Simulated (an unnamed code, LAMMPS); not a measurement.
# Settings and their price: amorphous Al2O3 (175 atoms)

Density of this cell: 3.28 g/cm³. The cell holds 175 atoms: 70 Al and 105 O. Cell: a = 12.179 Å, b = 12.179 Å, c = 12.179 Å, α = 90.0°, β = 90.0°, γ = 90.0°. 175 atoms (70 Al, 105 O) placed at random at 3 g/cm³, melted at 5000 K for 10 ps at fixed volume with the Morse and Coulomb pair potential with partial charges (Pedone, Malavasi, Menziani, Cormack and Segre, J. Phys. Chem. B 110, 11780 (2006)). Quenched from 5000 K to 300 K at 50 K/ps and fixed volume, held 10 ps at zero pressure.

Geometry: as in the input.

Reference run: Kohn-Sham DFT, PBE, PAW (set soft_2), plane waves (unnamed code), cutoff 420 eV, Γ point, fixed occupations.

- r.m.s. force component: 1.063 eV/Å
- pressure: 15.14 GPa
- gap (highest filled to lowest empty level): 3.676 eV
- SCF cycles: 9
- time: 49 s on 4 threads of Arm Neoverse V2, shared host

**Question.** The same geometry is run again with each of these changes. How far do the results move, and how long does each run take?
- functional HSE06
- functional r2SCAN (500 eV)
- functional LDA
- functional PBEsol

Differences are against the plane-wave reference (Kohn-Sham DFT, PBE, PAW (set soft_2), plane waves), whose r.m.s. force component is 1.06 eV/Å. Times are for 4 threads of Arm Neoverse V2, shared host. The reference's time includes grids, which some other runs skip.

```csv
run,"Δ force, r.m.s. (meV/Å)",share of r.m.s. force (%),Δ pressure (GPa),Δ gap (eV),cycles,time,host memory (GiB)
reference,-,-,-,-,9,49 s,2.9
functional HSE06,102,9.57,-6.04,1.72,15,14 min,7.3
functional r2SCAN (500 eV),81.1,7.62,-5.65,0.662,9,85 s,5.3
functional LDA,107,10.0,-9.88,-0.121,10,46 s,2.7
functional PBEsol,31.1,2.92,-4.19,-0.111,10,48 s,2.9
```

Among the changes of functional, dispersion, potentials or spin set against this reference, functional LDA moves the forces most, by 107 meV/Å r.m.s. (10 %). The gap changes by +1.72 eV with HSE06. 

[Logs are printed without paths, hosts, clocks, repeated set-up lines and the standing remarks that a program may print on its own settings, such as how far it seeks lower states.]

[Hosts, paths, dates, database ids (printed as entryN), source tags and the programs' standing remarks are cut or masked in the printed files.]
